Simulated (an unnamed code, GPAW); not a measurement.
## Energy-loss spectra of Ba3SnS (model structure) at finite momentum

What would EELS show for Ba3SnS (model structure) at finite q? The cell was made here by substitution or stacking, whether or not such a phase is known. It was built so: All O replaced by S and Pb replaced by Sn in the Pm-3m structure of Ba3PbO. The cell is first relaxed with the unnamed code.

Calculated with GPAW 26.7.0; DFT, PBE, plane-wave PAW (GPAW data sets), scalar-relativistic, RPA, finite momentum transfer.

Most raw output is cut from this account.

In doubt: too few empty bands were carried (step 2), so the values of those runs are not to be relied on.

### 1. The structure

Symmetry: Pm-3m, No. 221, cubic system. Conventional cell: a = 5.642 Å, b = 5.642 Å, c = 5.642 Å, α = 90.00°, β = 90.00°, γ = 90.00°. Nearest to Ba lie 2 S at 2.82 Å. Sn has 12 Ba at 3.99 Å nearest. Nearest to S lie 6 Ba at 2.82 Å. All O replaced by S and Pb replaced by Sn in the Pm-3m structure of Ba3PbO. Farther neighbours and most contacts between anions are not listed.

Structure file:

```cif
data_structure
_symmetry_space_group_name_H-M 'Pm-3m'
_symmetry_Int_Tables_number 221
_cell_length_a 5.6425
_cell_length_b 5.6425
_cell_length_c 5.6425
_cell_angle_alpha 90.000
_cell_angle_beta 90.000
_cell_angle_gamma 90.000
_cell_volume 179.64
loop_
_atom_site_label
_atom_site_type_symbol
_atom_site_symmetry_multiplicity
_atom_site_Wyckoff_symbol
_atom_site_fract_x
_atom_site_fract_y
_atom_site_fract_z
_atom_site_occupancy
Ba1 Ba 3 c 0.50000 0.50000 0.00000 1
Sn1 Sn 1 a 0.00000 0.00000 0.00000 1
S1 S 1 b 0.50000 0.50000 0.50000 1
```

### 2. Relaxation

Spectra hang on bond lengths, so the cell is first brought to its minimum.

This step: DFT, PBE, plane-wave PAW, default files, scalar-relativistic, relaxation (unnamed code).

File input.yaml:

```yaml
crystal:
  lattice:
    - [5.64245298, 0.0, 0.0]
    - [0.0, 5.64245298, 0.0]
    - [0.0, 0.0, 5.64245298]
  atoms:
    - { symbol: Ba, position: [0.5, 0.5, 0.0] }
    - { symbol: Ba, position: [0.5, 0.0, 0.5] }
    - { symbol: Ba, position: [0.0, 0.5, 0.5] }
    - { symbol: Sn, position: [0.0, 0.0, 0.0] }
    - { symbol: S, position: [0.5, 0.5, 0.5] }
kpoints:
  mp_grid: { grid: [4, 4, 4] }
scf:
  occupations: { method: fermi_dirac, width: 0.05 }
hamiltonian:
  xc: pbe
output:
  forces: true
  stress: true
relax:
  f_tol: 0.02
  max_steps: 50
  cell: {}
```

Launch:

```console
dft run input.yaml --threads 1 --pin off --max-ram 4096MiB --backend cpu --events-out ev --progress --plain --runs-dir out
```

It took 20 s on 1 thread of Arm Neoverse V1, shared host; peak memory 0.47 GiB.

Relaxation path:

| step | energy less that of the first step (eV) | largest force component (eV/Å) | pressure (GPa) | volume (Å³) |
| --- | --- | --- | --- | --- |
| 1 | 0.0000 | 0.0000 | 7.33 | 179.64 |
| 2 | -0.6801 | 0.0000 | 1.24 | 207.21 |
| 3 | -0.7108 | 0.0000 | 0.28 | 213.87 |
| 4 | -0.7127 | 0.0000 | 0.02 | 215.89 |
| 5* | -0.7140 | 0.0000 | 0.02 | 215.89 |

Relaxation steps marked * repeat the geometry before them on a plane-wave basis chosen anew for their cell, so energy and pressure can jump there.

The run keeps the 48 symmetry operations that it works with, so distortions that break them were not tested.

| conventional cell, symmetrised | before | after | change |
| --- | --- | --- | --- |
| a (Å) | 5.642 | 5.999 | +6.3 % |
| b (Å) | 5.642 | 5.999 | +6.3 % |
| c (Å) | 5.642 | 5.999 | +6.3 % |
| volume (Å³/atom) | 35.93 | 43.18 | +20.2 % |

Final coordinates:

```cif
data_structure
_symmetry_space_group_name_H-M 'P 1'
_symmetry_Int_Tables_number 1
_cell_length_a 5.9990
_cell_length_b 5.9990
_cell_length_c 5.9990
_cell_angle_alpha 90.000
_cell_angle_beta 90.000
_cell_angle_gamma 90.000
_cell_volume 215.89
loop_
_atom_site_label
_atom_site_type_symbol
_atom_site_fract_x
_atom_site_fract_y
_atom_site_fract_z
_atom_site_occupancy
Ba1 Ba 0.50000 0.50000 0.00000 1
Ba2 Ba 0.50000 0.00000 0.50000 1
Ba3 Ba 0.00000 0.50000 0.50000 1
Sn4 Sn 0.00000 0.00000 0.00000 1
S5 S 0.50000 0.50000 0.50000 1
```

The relaxation ends with a pressure of 0.02 GPa.

### 3. Ground state

The self-consistent density comes first; it also tells whether there is a gap, which decides the occupations and the need for a Drude term.

This step: DFT, PBE, plane-wave PAW (GPAW data sets), scalar-relativistic, ground state (GPAW 26.7.0).

File gs.py:

```python
from ase import Atoms
from ase.dft.bandgap import bandgap
from gpaw import GPAW, PW, FermiDirac

atoms = Atoms(['Ba', 'Ba', 'Ba', 'Sn', 'S'],
              cell=[[5.998987495200, 0.000000000000, 0.000000000000],
                    [0.000000000000, 5.998987495200, 0.000000000000],
                    [0.000000000000, 0.000000000000, 5.998987495200]],
              scaled_positions=[[0.500000000000, 0.500000000000, 0.000000000000],
                                [0.500000000000, 0.000000000000, 0.500000000000],
                                [0.000000000000, 0.500000000000, 0.500000000000],
                                [1.000000000000, 0.000000000000, 0.000000000000],
                                [0.500000000000, 0.500000000000, 0.500000000000]],
              pbc=[True, True, True])
atoms.calc = GPAW(mode=PW(500), xc='PBE', kpts={'size': (4, 4, 4), 'gamma': True},
                  occupations=FermiDirac(0.05), maxiter=150, txt='gs.txt')
print('energy (eV)', atoms.get_potential_energy())
print('Fermi level (eV)', atoms.calc.get_fermi_level())
print('valence electrons', atoms.calc.get_number_of_electrons())
print('gap (eV)', bandgap(atoms.calc, output=None)[0])
print('direct gap (eV)', bandgap(atoms.calc, direct=True, output=None)[0])
atoms.calc.write('gs.gpw')
```

Launch:

```console
OMP_NUM_THREADS=1 python gs.py
```

Numbers from this step:

```
energy       : -18.88 eV
Fermi energy : 6.098 eV
electrons    : 50
```

There are states at the Fermi level within the smearing, so the occupations stay smeared.

### 4. Bands for the response

The response needs many more empty bands than the density does.

This step: DFT, PBE, plane-wave PAW (GPAW data sets), scalar-relativistic, bands at fixed density (GPAW 26.7.0).

File nscf.py:

```python
from ase.dft.bandgap import bandgap
from gpaw import GPAW, FermiDirac

calc = GPAW('gs.gpw').fixed_density(kpts={'size': (5, 5, 5), 'gamma': True}, nbands=99, convergence={'bands': 93},
                                    occupations=FermiDirac(0.05), txt='nscf.txt')
print('gap (eV)', bandgap(calc, output=None)[0])
print('direct gap (eV)', bandgap(calc, direct=True, output=None)[0])
print('top band over the Fermi level (eV)', min(calc.get_eigenvalues(kpt=k)[92] for k in range(len(calc.get_ibz_k_points()))) - calc.get_fermi_level())
calc.write('full.gpw', mode='all')
```

Launch:

```console
OMP_NUM_THREADS=1 python nscf.py
```

### 5. Loss at finite momentum

The inverse dielectric function at finite momentum is what electrons and inelastic X-rays measure.

This step: DFT, PBE, plane-wave PAW (GPAW data sets), scalar-relativistic, RPA, finite momentum transfer (GPAW 26.7.0).

File eels.py:

```python
import numpy as np
from gpaw.response.df import DielectricFunction

df = DielectricFunction('full.gpw', frequencies={'type': 'nonlinear', 'domega0': 0.03, 'omega2': 8},
                        ecut=60,
                        eta=0.1,
                        nbands=93,
                        txt='df.txt')
for i, q_c in enumerate([[0.2000000000, 0.0000000000, 0.0000000000], [0.4000000000, 0.0000000000, 0.0000000000]]):
    df.get_eels_spectrum(xc='RPA', q_c=np.array(q_c), filename=f'eels_{i}.csv')
```

Launch:

```console
OMP_NUM_THREADS=1 python eels.py
```

Numbers from this step:

- centre of weight of the strongest loss peak in the window: 10.29 eV

The loss function −Im 1/ε(q,E) has structure finer than the step of the table below, so its rows give means over 0.5 eV, whole bins alone (the curve runs from 0 to 19.1 eV). Peaks (eV: height): q = 0.21 Å⁻¹ 5.47: 0.778, 9.82: 1.59, 11.56: 1.36, 15.93: 0.681; q = 0.42 Å⁻¹ 6.33: 0.697, 9.09: 1.01, 10.03: 0.956, 11.40: 1.13, 16.03: 0.627, 17.50: 0.603.

The momentum lies along (1.00, 0.00, 0.00); shown as far as the bands summed reach, 19 eV; sum at mesh points, not converged in k. Loss function −Im 1/ε(q,E) against energy loss; means over each step:

| energy loss (eV) | q = 0.21 Å⁻¹ | q = 0.42 Å⁻¹ |
| --- | --- | --- |
| 0.5 | 0.0333 | 0.0141 |
| 1.0 | 0.0511 | 0.0459 |
| 1.5 | 0.0718 | 0.0583 |
| 2.0 | 0.0825 | 0.0808 |
| 2.5 | 0.116 | 0.113 |
| 3.0 | 0.153 | 0.159 |
| 3.5 | 0.213 | 0.182 |
| 4.0 | 0.197 | 0.173 |
| 4.5 | 0.253 | 0.210 |
| 5.0 | 0.338 | 0.293 |
| 5.5 | 0.636 | 0.501 |
| 6.0 | 0.643 | 0.612 |
| 6.5 | 0.485 | 0.613 |
| 7.0 | 0.321 | 0.496 |
| 7.5 | 0.357 | 0.467 |
| 8.0 | 0.456 | 0.478 |
| 8.5 | 0.682 | 0.577 |
| 9.0 | 0.945 | 0.928 |
| 9.5 | 1.37 | 0.904 |
| 10.0 | 1.29 | 0.835 |
| 10.5 | 1.02 | 0.753 |
| 11.0 | 0.902 | 1.07 |
| 11.5 | 1.25 | 1.09 |
| 12.0 | 0.825 | 0.790 |
| 12.5 | 0.480 | 0.574 |
| 13.0 | 0.433 | 0.432 |
| 13.5 | 0.322 | 0.320 |
| 14.0 | 0.252 | 0.271 |
| 14.5 | 0.320 | 0.322 |
| 15.0 | 0.377 | 0.365 |
| 15.5 | 0.483 | 0.452 |
| 16.0 | 0.625 | 0.564 |
| 16.5 | 0.520 | 0.515 |
| 17.0 | 0.484 | 0.455 |
| 17.5 | 0.593 | 0.560 |
| 18.0 | 0.496 | 0.486 |
| 18.5 | 0.466 | 0.457 |

### 6. Summary of results

- centre of weight of the strongest loss peak in the window (loss at finite momentum, q = 0.21 per Å): 10.3 eV

In words: At q = 0.21 Å⁻¹ the loss function has distinct maxima near 5.5 eV, 6.1 eV, 9.8 eV and 11.5 eV. Heights and fine structure depend on the k-mesh and the broadening typed. Spin-orbit coupling is left out although heavy atoms are present. The window ends at 19 eV, and stronger loss can lie above it. 

[Machine, clock and banner lines and Python warnings are left out of the logs.]

[Logs are printed without paths, hosts, clocks, repeated set-up lines and the standing remarks that a program may print on its own settings, such as how far it seeks lower states.]

[Hosts, paths, dates, database ids (printed as entryN), source tags and the programs' standing remarks are cut or masked in the printed files.]
